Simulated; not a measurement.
**K_Pd (−1) in a 56-atom cell of K2PdCl4 (P4/mmm)**

Aim: the structure, spin and electronic states of K_Pd in K2PdCl4 (P4/mmm) with charge −1. The model is a cell of 56 host atoms with 1 Pd taken out and 1 K put in.

Calculated with an electronic-structure code; plane-wave PAW DFT, PBEsol; relaxation and single points of a defect supercell at fixed charge in a uniform background.

### Step 1. Starting point

The cell holds 56 atoms: 17 K, 7 Pd and 32 Cl. Its edges and angles: a = 9.890 Å, b = 9.890 Å, c = 16.353 Å, α = 90.0°, β = 90.0°, γ = 90.0°. It derives from K2PdCl4 (space group P4/mmm). Nearest the centre at fractional (0.500, 0.500, 0.500): K34 at 0.00 Å, Cl38 at 2.29 Å, Cl42 at 2.29 Å, Cl39 at 2.29 Å, Cl36 at 2.29 Å, K16 at 4.05 Å, K30 at 4.05 Å, K31 at 4.05 Å. The cell carries charge −1.

Coordinates:

```xyz
56
Lattice="6.9936 6.9936 0.0000 -6.9936 6.9936 0.0000 0.0000 0.0000 16.3525" Properties=species:S:1:pos:R:3 pbc="T T T"
K    -3.4968    6.9936    2.0441
K     3.4968    6.9936    2.0441
K     0.0000    3.4968    2.0441
K     0.0000   10.4904    2.0441
Pd    0.0000    0.0000    0.0000
Pd    0.0000    6.9936    0.0000
Cl   -5.3717    5.3717    0.0000
Cl    1.6219    5.3717    0.0000
Cl    1.6219    1.6219    0.0000
Cl    1.6219    8.6155    0.0000
Cl   -1.6219    5.3717    0.0000
Cl    5.3717    5.3717    0.0000
Cl   -1.6219    1.6219    0.0000
Cl   -1.6219    8.6155    0.0000
K    -3.4968    6.9936    6.1322
K     3.4968    6.9936    6.1322
K     0.0000    3.4968    6.1322
K     0.0000   10.4904    6.1322
Pd    0.0000    0.0000    4.0881
Pd    0.0000    6.9936    4.0881
Cl   -5.3717    5.3717    4.0881
Cl    1.6219    5.3717    4.0881
Cl    1.6219    1.6219    4.0881
Cl    1.6219    8.6155    4.0881
Cl   -1.6219    5.3717    4.0881
Cl    5.3717    5.3717    4.0881
Cl   -1.6219    1.6219    4.0881
Cl   -1.6219    8.6155    4.0881
K    -3.4968    6.9936   10.2203
K     3.4968    6.9936   10.2203
K     0.0000    3.4968   10.2203
K     0.0000   10.4904   10.2203
Pd    0.0000    0.0000    8.1763
K     0.0000    6.9936    8.1763
Cl   -5.3717    5.3717    8.1763
Cl    1.6219    5.3717    8.1763
Cl    1.6219    1.6219    8.1763
Cl    1.6219    8.6155    8.1763
Cl   -1.6219    5.3717    8.1763
Cl    5.3717    5.3717    8.1763
Cl   -1.6219    1.6219    8.1763
Cl   -1.6219    8.6155    8.1763
K    -3.4968    6.9936   14.3084
K     3.4968    6.9936   14.3084
K     0.0000    3.4968   14.3084
K     0.0000   10.4904   14.3084
Pd    0.0000    0.0000   12.2644
Pd    0.0000    6.9936   12.2644
Cl   -5.3717    5.3717   12.2644
Cl    1.6219    5.3717   12.2644
Cl    1.6219    1.6219   12.2644
Cl    1.6219    8.6155   12.2644
Cl   -1.6219    5.3717   12.2644
Cl    5.3717    5.3717   12.2644
Cl   -1.6219    1.6219   12.2644
Cl   -1.6219    8.6155   12.2644
```

The host's dielectric constants go in as inputs: (2.99, 2.99, 2.47) for the electrons alone, (5.62, 5.62, 4.55) with the ions, from a response run on this crystal (DFPT, PBEsol) at that run's own cell.

The cell's shortest repeat is 9.9 Å.

### Step 2. Relaxation, PBEsol

Each atom starts 0.05 Å or so off its site in a random direction: a symmetric start keeps its symmetry, and would miss off-centre moves and Jahn–Teller distortions. Forces are taken at one point at (¼, ¼, ¼). The cell holds 1 electron more than the neutral one, with a uniform background that keeps it neutral on the whole.

File qm1.relax/input.yaml:

```yaml
crystal:
  lattice:
    - [6.99361511, 6.99361511, 0.0]
    - [-6.99361511, 6.99361511, 0.0]
    - [0.0, 0.0, 4.08812543]
  atoms:
    - { symbol: K, position: [0.25, 0.75, 0.5] }
    - { symbol: K, position: [0.75, 0.25, 0.5] }
    - { symbol: K, position: [0.25, 0.25, 0.5] }
    - { symbol: K, position: [0.75, 0.75, 0.5] }
    - { symbol: Pd, position: [0.0, 0.0, 0.0] }
    - { symbol: Pd, position: [0.5, 0.5, 0.0] }
    - { symbol: Cl, position: [0.0, 0.76809166, 0.0] }
    - { symbol: Cl, position: [0.5, 0.26809166, 0.0] }
    - { symbol: Cl, position: [0.23190834, 0.0, 0.0] }
    - { symbol: Cl, position: [0.73190834, 0.5, 0.0] }
    - { symbol: Cl, position: [0.26809166, 0.5, 0.0] }
    - { symbol: Cl, position: [0.76809166, 0.0, 0.0] }
    - { symbol: Cl, position: [0.0, 0.23190834, 0.0] }
    - { symbol: Cl, position: [0.5, 0.73190834, 0.0] }
  supercell: [1, 1, 4]
  defects: [{ substitution: { at: 33, symbol: K } }]
total_charge: -1
basis:
  ecutwfc: 420
  xc_grid: 2
hamiltonian:
  xc: pbesol
kpoints:
  mp_grid: { grid: [1, 1, 1], shift: [0.25, 0.25, 0.25] }
scf:
  occupations: { method: fixed }
  max_iter: 100
output:
  forces: true
  charged_corrections: { epsilon: [2.99, 2.99, 2.47], static_epsilon: [5.62, 5.62, 4.55] }
relax:
  f_tol: 0.02
  max_steps: 80
  random_displacement: { amplitude: 0.05, seed: 6688 }
checkpoint:
  write: "../qm1.relax.run"
  compress: false
  write_wavefunctions: true
  write_every: 100000
```

Launch:

```console
dft run input.yaml --threads 4 --pin off --max-ram 7536MiB --backend cpu --events-out ev --progress --plain --runs-dir out
```

Numbers of over 12 decimals in the logs are rounded to 6 here.

Log:

```text
[... repeated set-up lines and file paths are left out, and long positions are rounded to six places ...]
Engine: dft, aarch64-unknown-linux-gnu
Pseudopotentials: kind: paw
Pseudopotential: K, paw, valence charge 9, recommended cutoff 420 eV (normal), K.paw
Pseudopotential: Pd, paw, valence charge 18, recommended cutoff 420 eV (normal), Pd.paw
Pseudopotential: Cl, paw, valence charge 7, recommended cutoff 420 eV (normal), Cl.paw
Functional definition: PBEsol
  exchange = pbesol_x
  correlation = pbesol_c
Crystal: 56 atoms, lattice volume = 1599.623 Å³
Basis set: ecut = 420 eV, 31131 PW (Γ), exchange–correlation on 144×144×240 points (8 copies of the dense FFT grid, shifted against one another)
Bands: 308, of which v1, the nominal top of the filled ones, is band 252 counted from 1 (251 counted from 0)
Symmetry: 1 space group operations
k-points: 1
Non-local potential: K, projectors of the file, l = 0: 3, l = 1: 2, l = 2: 2
Non-local potential: Pd, projectors of the file, l = 0: 2, l = 1: 2, l = 2: 2, l = 3: 1
Non-local potential: Cl, projectors of the file, l = 0: 2, l = 1: 2, l = 2: 2
PAW form: soft (Blöchl's): semilocal exchange-correlation on the pseudo side does not see the compensation charge
PAW frozen core: K, regenerated for the run's functional, and the local potential with it (the file was generated under x = pbe(κ = 0.804, μ = 0.219515), c = pbe(β = 0.066725))
PAW frozen core: Pd, regenerated for the run's functional, and the local potential with it (the file was generated under x = pbe(κ = 0.804, μ = 0.219515), c = pbe(β = 0.066725))
PAW frozen core: Cl, regenerated for the run's functional, and the local potential with it (the file was generated under x = pbe(κ = 0.804, μ = 0.219515), c = pbe(β = 0.066725))
PAW one-centre angular grid: K, 110 points (default); XC on 64 Gauss nodes
PAW one-centre angular grid: Pd, 590 points (default); XC on 64 Gauss nodes
PAW one-centre angular grid: Cl, 110 points (default); XC on 64 Gauss nodes
Initial density: superposition of atomic densities (neutral atoms scaled as one to the charged cell's electrons: chi_scale 0, normalization atom), corrected by the library's trained network
Initial wavefunctions: pseudopotential atomic-orbital guess
Functional: x = pbesol(κ = 0.804, μ = 0.123457), c = pbesol(β = 0.046)
SCF iter   1: F=—  HF=-108136.032517 eV  |F-HF|=—  |Δ(HF+E_count)|=         —  Δρ=9.08e-3  dr2=2.63e0  ethr=1.77e-3  ⟨swp⟩=5.0  Hψ=931  notcnv=0  defer=52
preconditioner: auto → Resta (q_TF=auto, 2.251 Å⁻¹)  ε∞=3.3  [insulator: Δε(μ)=1.500 eV  Ē_g=12.478 eV  n_scr=302 (ndim 8)  ℏωp=18.9 eV  f_vac=0.142  ε∞_Penn≈3.3]
SCF iter   2: F=—  HF=-108135.454125 eV  |F-HF|=—  |Δ(HF+E_count)|=   5.78e-1  Δρ=4.87e-3  dr2=6.85e-1  ethr=5.23e-4  ⟨swp⟩=3.0  Hψ=463  notcnv=0  defer=54
SCF iter   3: F=—  HF=-108135.307752 eV  |F-HF|=—  |Δ(HF+E_count)|=   1.46e-1  Δρ=1.90e-3  dr2=2.09e-1  ethr=1.36e-4  ⟨swp⟩=3.0  Hψ=448  notcnv=0  defer=53
SCF iter   4: F=—  HF=-108135.365023 eV  |F-HF|=—  |Δ(HF+E_count)|=   5.73e-2  Δρ=2.19e-2  dr2=2.39e1  ethr=4.15e-5  ⟨swp⟩=2.0  Hψ=389  notcnv=0  defer=54  recentre
SCF iter   5: F=—  HF=-108135.253203 eV  |F-HF|=—  |Δ(HF+E_count)|=   1.12e-1  Δρ=1.05e-3  dr2=7.87e-2  ethr=4.15e-5  ⟨swp⟩=2.0  Hψ=337  notcnv=0  defer=50
SCF iter   6: F=—  HF=-108135.244638 eV  |F-HF|=—  |Δ(HF+E_count)|=   8.57e-3  Δρ=1.03e-3  dr2=6.44e-2  ethr=1.56e-5  ⟨swp⟩=2.0  Hψ=439  notcnv=0  defer=52
SCF iter   7: F=—  HF=-108135.241589 eV  |F-HF|=—  |Δ(HF+E_count)|=   3.05e-3  Δρ=1.09e-3  dr2=5.74e-2  ethr=1.28e-5  ⟨swp⟩=2.0  Hψ=260  notcnv=0  defer=52
SCF iter   8: F=—  HF=-108135.239925 eV  |F-HF|=—  |Δ(HF+E_count)|=   1.66e-3  Δρ=1.02e-3  dr2=5.11e-2  ethr=1.14e-5  ⟨swp⟩=1.0  Hψ=259  notcnv=0  defer=50
SCF iter   9: F=—  HF=-108135.239244 eV  |F-HF|=—  |Δ(HF+E_count)|=   6.81e-4  Δρ=9.59e-4  dr2=4.78e-2  ethr=1.01e-5  ⟨swp⟩=1.0  Hψ=259  notcnv=0  defer=49
SCF iter  10: F=—  HF=-108135.238189 eV  |F-HF|=—  |Δ(HF+E_count)|=   1.06e-3  Δρ=9.34e-4  dr2=4.51e-2  ethr=9.49e-6  ⟨swp⟩=1.0  Hψ=259  notcnv=0  defer=49
SCF iter  11: F=—  HF=-108135.237443 eV  |F-HF|=—  |Δ(HF+E_count)|=   7.47e-4  Δρ=9.02e-4  dr2=4.27e-2  ethr=8.95e-6  ⟨swp⟩=1.0  Hψ=259  notcnv=0  defer=49
SCF iter  12: F=—  HF=-108135.240567 eV  |F-HF|=—  |Δ(HF+E_count)|=   3.12e-3  Δρ=1.95e-2  dr2=2.06e1  ethr=8.48e-6  ⟨swp⟩=1.0  Hψ=336  notcnv=0  defer=49  recentre
SCF iter  13: F=—  HF=-108135.236731 eV  |F-HF|=—  |Δ(HF+E_count)|=   3.84e-3  Δρ=8.56e-4  dr2=3.98e-2  ethr=8.48e-6  ⟨swp⟩=1.0  Hψ=259  notcnv=0  defer=49
SCF iter  14: F=—  HF=-108135.235734 eV  |F-HF|=—  |Δ(HF+E_count)|=   9.97e-4  Δρ=7.83e-4  dr2=3.34e-2  ethr=7.90e-6  ⟨swp⟩=1.0  Hψ=259  notcnv=0  defer=49
SCF iter  15: F=—  HF=-108135.235498 eV  |F-HF|=—  |Δ(HF+E_count)|=   2.37e-4  Δρ=3.97e-3  dr2=8.46e-1  ethr=6.63e-6  ⟨swp⟩=1.0  Hψ=259  notcnv=0  defer=49  recentre
SCF iter  16: F=—  HF=-108135.235294 eV  |F-HF|=—  |Δ(HF+E_count)|=   2.04e-4  Δρ=2.49e-4  dr2=3.43e-3  ethr=6.63e-6  ⟨swp⟩=1.0  Hψ=259  notcnv=0  defer=49
SCF iter  17: F=—  HF=-108135.240473 eV  |F-HF|=—  |Δ(HF+E_count)|=   5.18e-3  Δρ=1.95e-2  dr2=2.04e1  ethr=6.81e-7  ⟨swp⟩=1.0  Hψ=259  notcnv=0  defer=49
SCF iter  18: F=—  HF=-108135.236666 eV  |F-HF|=—  |Δ(HF+E_count)|=   3.81e-3  Δρ=8.19e-4  dr2=3.60e-2  ethr=6.81e-7  ⟨swp⟩=1.0  Hψ=259  notcnv=0  defer=49
SCF iter  19: F=—  HF=-108135.236101 eV  |F-HF|=—  |Δ(HF+E_count)|=   5.65e-4  Δρ=6.53e-4  dr2=2.29e-2  ethr=6.81e-7  ⟨swp⟩=1.0  Hψ=259  notcnv=0  defer=49
SCF iter  20: F=—  HF=-108135.236038 eV  |F-HF|=—  |Δ(HF+E_count)|=   6.31e-5  Δρ=5.54e-4  dr2=1.65e-2  ethr=6.81e-7  ⟨swp⟩=1.0  Hψ=259  notcnv=0  defer=49
SCF iter  21: F=—  HF=-108135.236003 eV  |F-HF|=—  |Δ(HF+E_count)|=   3.46e-5  Δρ=4.39e-4  dr2=1.04e-2  ethr=6.81e-7  ⟨swp⟩=1.0  Hψ=259  notcnv=0  defer=49
SCF iter  22: F=—  HF=-108135.235974 eV  |F-HF|=—  |Δ(HF+E_count)|=   2.95e-5  Δρ=1.12e-4  dr2=6.75e-4  ethr=6.81e-7  ⟨swp⟩=1.0  Hψ=259  notcnv=0  defer=49
SCF iter  23: F=—  HF=-108135.235973 eV  |F-HF|=—  |Δ(HF+E_count)|=   8.20e-7  Δρ=1.90e-5  dr2=1.74e-5  ethr=1.34e-7  ⟨swp⟩=1.0  Hψ=259  notcnv=0  defer=49
SCF iter  24: F=—  HF=-108135.235976 eV  |F-HF|=—  |Δ(HF+E_count)|=   2.91e-6  Δρ=1.73e-4  dr2=1.60e-3  ethr=3.46e-9  ⟨swp⟩=1.0  Hψ=259  notcnv=0  defer=49
SCF iter  25: F=—  HF=-108135.235990 eV  |F-HF|=—  |Δ(HF+E_count)|=   1.43e-5  Δρ=3.60e-4  dr2=6.92e-3  ethr=3.46e-9  ⟨swp⟩=1.0  Hψ=259  notcnv=0  defer=49  recentre
SCF iter  26: F=—  HF=-108135.235980 eV  |F-HF|=—  |Δ(HF+E_count)|=   1.04e-5  Δρ=3.46e-4  dr2=6.47e-3  ethr=3.46e-9  ⟨swp⟩=1.0  Hψ=259  notcnv=0  defer=49
[...]
SCF 1 converged in 30 iterations: F = -108135.235973 eV  dr2 = 3.03e-7
  greatest PAW one-centre occupation: 0.999 electrons in one spin orbital (limit 2), on the Pd atom at site 19 (counted from 0), in its partial waves of l = 0
relax step   1: F+E_penalty+E_count = -108135.23597277 eV  Δ(F+E_penalty+E_count) = +0.000e0 eV  max|allowed force component| = 3.967e0 eV/Å  Δτ_max = 0.0000 Å  (30 SCF iters, dr2 threshold 1.00e-5 eV, accepted)
[... the SCF cycles and remarks between the steps are left out from here to the last step ...]
relax step   2: F+E_penalty+E_count = -108138.20571426 eV  Δ(F+E_penalty+E_count) = -2.970e0 eV  max|allowed force component| = 1.878e0 eV/Å  Δτ_max = 0.1950 Å  (6 SCF iters, dr2 threshold 1.00e-4 eV, accepted)
relax step   3: F+E_penalty+E_count = -108139.53319244 eV  Δ(F+E_penalty+E_count) = -1.327e0 eV  max|allowed force component| = 6.771e-1 eV/Å  Δτ_max = 0.1902 Å  (6 SCF iters, dr2 threshold 1.00e-4 eV, accepted)
relax step   4: F+E_penalty+E_count = -108139.87342205 eV  Δ(F+E_penalty+E_count) = -3.402e-1 eV  max|allowed force component| = 1.963e-1 eV/Å  Δτ_max = 0.2000 Å  (6 SCF iters, dr2 threshold 5.96e-5 eV, accepted)
relax step   5: F+E_penalty+E_count = -108139.94573843 eV  Δ(F+E_penalty+E_count) = -7.232e-2 eV  max|allowed force component| = 9.513e-2 eV/Å  Δτ_max = 0.1963 Å  (8 SCF iters, dr2 threshold 3.24e-6 eV, accepted)
relax step   6: F+E_penalty+E_count = -108139.96482284 eV  Δ(F+E_penalty+E_count) = -1.908e-2 eV  max|allowed force component| = 1.035e-1 eV/Å  Δτ_max = 0.1083 Å  (7 SCF iters, dr2 threshold 7.60e-7 eV, accepted)
relax step   7: F+E_penalty+E_count = -108139.98579694 eV  Δ(F+E_penalty+E_count) = -2.097e-2 eV  max|allowed force component| = 3.043e-2 eV/Å  Δτ_max = 0.1964 Å  (8 SCF iters, dr2 threshold 2.52e-6 eV, accepted)
relax step   8: F+E_penalty+E_count = -108139.95319376 eV  Δ(F+E_penalty+E_count) = +3.260e-2 eV  max|allowed force component| = 1.420e-1 eV/Å  Δτ_max = 0.2000 Å  (9 SCF iters, rejected (line search))
relax step   9: F+E_penalty+E_count = -108139.99365174 eV  Δ(F+E_penalty+E_count) = -7.855e-3 eV  max|allowed force component| = 1.211e-2 eV/Å  Δτ_max = 0.0988 Å  (9 SCF iters, accepted)
SCF iter   1: F=—  HF=-108140.006145 eV  |F-HF|=—  |Δ(HF+E_count)|=         —  Δρ=1.58e-3  dr2=3.90e-2  ethr=6.78e-5  ⟨swp⟩=4.0  Hψ=622  notcnv=0  defer=54
SCF iter   2: F=—  HF=-108139.995131 eV  |F-HF|=—  |Δ(HF+E_count)|=   1.10e-2  Δρ=6.55e-4  dr2=3.91e-3  ethr=7.73e-6  ⟨swp⟩=2.0  Hψ=546  notcnv=0  defer=53
SCF iter   3: F=—  HF=-108139.994191 eV  |F-HF|=—  |Δ(HF+E_count)|=   9.40e-4  Δρ=2.10e-4  dr2=4.15e-4  ethr=7.75e-7  ⟨swp⟩=2.0  Hψ=506  notcnv=0  defer=51
SCF iter   4: F=—  HF=-108139.994215 eV  |F-HF|=—  |Δ(HF+E_count)|=   2.38e-5  Δρ=1.36e-4  dr2=3.68e-4  ethr=8.24e-8  ⟨swp⟩=2.0  Hψ=511  notcnv=0  defer=50
SCF iter   5: F=—  HF=-108139.994190 eV  |F-HF|=—  |Δ(HF+E_count)|=   2.50e-5  Δρ=2.04e-5  dr2=6.69e-6  ethr=7.30e-8  ⟨swp⟩=2.0  Hψ=511  notcnv=0  defer=49
SCF iter   6: F=—  HF=-108139.995019 eV  |F-HF|=—  |Δ(HF+E_count)|=   8.29e-4  Δρ=6.85e-6  dr2=9.93e-7  ethr=1.33e-9  ⟨swp⟩=2.0  Hψ=505  notcnv=0  defer=49
SCF iter   7: F=—  HF=-108139.995019 eV  |F-HF|=—  |Δ(HF+E_count)|=   6.13e-7  Δρ=6.98e-6  dr2=1.00e-6  ethr=1.97e-10  ⟨swp⟩=3.0  Hψ=512  notcnv=0  defer=49
SCF iter   8: F=-108139.995019 eV  HF=-108139.995019 eV  |F-HF|=4.35e-8  |Δ(HF+E_count)|=   1.53e-7  Δρ=1.20e-6  dr2=2.32e-8  ethr=1.98e-11  ⟨swp⟩=3.0  Hψ=1186  notcnv=0
SCF 10 converged in 8 iterations: F = -108139.995019 eV  dr2 = 2.32e-8
relax step  10: F+E_penalty+E_count = -108139.99501910 eV  Δ(F+E_penalty+E_count) = -1.367e-3 eV  max|allowed force component| = 5.961e-3 eV/Å  Δτ_max = 0.0512 Å  (8 SCF iters, accepted)
NSCF: frozen V_eff on 1 k-points
the band table was solved once a step of the walk had ended and its energy, with any forces and stress, was formed, with the checks that follow a solve (1415 applications of the Hamiltonian). They found nothing against the state; [...]
SCF converged after 8 iterations
Free energy (F): -108139.995019 eV
Harris-Foulkes:  -108139.995019 eV  (|F-HF|=4.35e-8)
Internal energy: -108139.995019 eV  (E = F + TS)
E sigma→0 (E₀):  -108139.995019 eV
Fermi energy:    2.950836 eV
--- Per-component energies (eV) ---
  E_band       = -5413.498028
  E_kinetic    = 13075.132382
  E_local      = -49552.205802  (includes V_loc(G=0)·N_el)
  E_nonlocal   = 2697.235640
  E_hartree    = 19620.328814
  E_xc         = -6840.553642
  E_vxc        = -8152.617744  (∫ρ·V_xc dr)
  E_paw        = -59283.975667  (= ΣΔE_a)
  E_vpaw       = -2721.699150  (= ΣTr[D̂ρ^β])
  E_aug_tail   = 0.004353  (compensation charges beyond the density's cutoff)
  E_ewald      = -27862.422642
  E_core_change = 6.461544  (= ΣΔE_core)
  E_smearing   = -0.000000  (= −TS)
  E_closure    = 0.000000  (closes the sum)
  E_deformation_potential = -10.193468  (in the stress; not in F)
  Σ components = -108139.995019   (vs F -108139.995019, Δ=0.00e0)
--- Forces (eV/Å), atoms counted from 1 ---
  atom   1  K      0.00068837    -0.00001334     0.00289049
  atom   2  K     -0.00123957     0.00020983     0.00247045
  [... 12 atoms left out ...]
  atom  15  K     -0.00513211     0.00030017     0.00099656
  atom  16  K      0.00529281    -0.00002900     0.00253725
  [... 13 atoms left out ...]
  atom  30  K      0.00026404    -0.00009250    -0.00353829
  atom  31  K      0.00020269    -0.00125351    -0.00128777
  atom  32  K     -0.00007053     0.00112476    -0.00330820
  [... 1 atom left out ...]
  atom  34  K      0.00134886     0.00089084    -0.00393030
  [... 1 atom left out ...]
  atom  36  Cl    -0.00142367    -0.00063371     0.00249406
  [... 1 atom left out ...]
  atom  38  Cl    -0.00055822     0.00004110     0.00219578
  atom  39  Cl     0.00052038     0.00198977     0.00203054
  [... 2 atoms left out ...]
  atom  42  Cl     0.00051614    -0.00227443     0.00343980
  [... 14 atoms left out ...]
  max |Σ_I F_I| component: 2.10e-5 eV/Å
--- Charged-cell corrections in eV (Makov–Payne, q = -1.000 e, ε = [5.620, 5.620, 4.550]) ---
  F (periodic)     = -108139.995019  (uncorrected; the corrections below are reported, never added to it)
  E_corr1          = +0.284451  (monopole, q²α_M/2ε̄L, of the cell on which ε is isotropic)
  F Makov-Payne    = -108139.710568  (F + E_corr1; no measured alignment; for a localised charge, not one spread in a band: unchecked)
  no potential alignment in this run, which stands beside a crystal: run the host's input off dft write-host-input, and read the two finished runs by dft place-levels (neither reads a slab, a wire or a sheet, whose cell leaves a vacuum)
--- Band table (eV) ---
  k-point 0: bands = ["-80.9681", "-80.9306", "-80.9018", "-80.7998", [... 300 left out ...] "10.5009", "10.5327", "10.5459", "10.5559"]
--- Relaxed structure (10 steps of the walk, 9 accepted, 0 SCFs on fresh bases) ---
  F+E_penalty+E_count = -108139.99501910 eV   max|allowed force component| = 5.961e-3 eV/Å
  atoms:
    - { symbol: K, position: [0.247922, 0.751749, 0.127168] }
    - { symbol: K, position: [0.752317, 0.247379, 0.127183] }
    [... 12 atoms left out ...]
    - { symbol: K, position: [0.258643, 0.740870, 0.382710] }
    - { symbol: K, position: [0.741473, 0.258240, 0.382667] }
    [... 13 atoms left out ...]
    - { symbol: K, position: [0.756916, 0.242853, 0.615455] }
    - { symbol: K, position: [0.243098, 0.242487, 0.615239] }
    - { symbol: K, position: [0.757042, 0.756581, 0.615404] }
    [... 1 atom left out ...]
    - { symbol: K, position: [0.499956, 0.499602, 0.554667] }
    [... 1 atom left out ...]
    - { symbol: Cl, position: [0.499859, 0.221920, 0.502904] }
    [... 1 atom left out ...]
    - { symbol: Cl, position: [0.777696, 0.499869, 0.502991] }
    - { symbol: Cl, position: [0.222271, 0.499187, 0.502924] }
    [... 2 atoms left out ...]
    - { symbol: Cl, position: [0.500423, 0.777304, 0.502894] }
    [... 14 atoms left out ...]
```

Run time: 4.4 min. Hardware: 4 threads of Arm Neoverse V2, shared host; peak memory 2.8 GiB; 17 min of CPU time.

Step by step:

| step | energy less that of the first step (eV) | largest force component (eV/Å) |
| --- | --- | --- |
| 1 | 0.0000 | 3.9671 |
| 2 | -2.9697 | 1.8782 |
| 3 | -4.2972 | 0.6771 |
| 4 | -4.6374 | 0.1963 |
| 5 | -4.7098 | 0.0951 |
| 6 | -4.7288 | 0.1035 |
| 7 | -4.7498 | 0.0304 |
| 8 | -4.7172 | 0.1420 |
| 9 | -4.7577 | 0.0121 |
| 10 | -4.7590 | 0.0060 |

Relaxation step 8 was tried and not accepted.

The atoms that moved most (Å, from the sites as typed, ahead of the random displacement, the mean shift of all atoms taken out):

| atom | dx | dy | dz | length |
| --- | --- | --- | --- | --- |
| K34 | -0.001 | -0.001 | 0.890 | 0.890 |
| Cl39 | -0.318 | -0.324 | 0.044 | 0.456 |
| Cl42 | -0.318 | 0.323 | 0.043 | 0.455 |
| Cl36 | 0.318 | -0.322 | 0.044 | 0.455 |
| Cl38 | 0.317 | 0.322 | 0.045 | 0.454 |
| K31 | 0.001 | -0.099 | -0.164 | 0.191 |
| K32 | 0.000 | 0.097 | -0.161 | 0.188 |
| K29 | -0.094 | 0.000 | -0.161 | 0.186 |

The largest force component ends at 0.0060 eV/Å, within the tolerance of 0.02 eV/Å. The energy fell by 4.76 eV, counted from the randomly displaced start.

Neighbours of K34 at the end:

| atom | distance (Å) |
| --- | --- |
| Cl39 | 2.874 |
| Cl36 | 2.874 |
| Cl38 | 2.874 |
| Cl42 | 2.874 |
| Pd48 | 3.285 |
| K29 | 3.724 |
| K30 | 3.728 |
| K31 | 3.729 |
| K32 | 3.730 |

[end of part 1 of 2]

[Logs are printed without paths, hosts, clocks, repeated set-up lines and the standing remarks that a program may print on its own settings, such as how far it seeks lower states.]

[Hosts, paths, dates, database ids (printed as entryN), source tags and the programs' standing remarks are cut or masked in the printed files.]

[A defect's name tells the site on which it was built; relaxed atoms can leave that site.]

[For some hosts the program warned that the k-mesh of the response run may be too coarse for force constants and the static dielectric constant; such warnings are not shown here.]
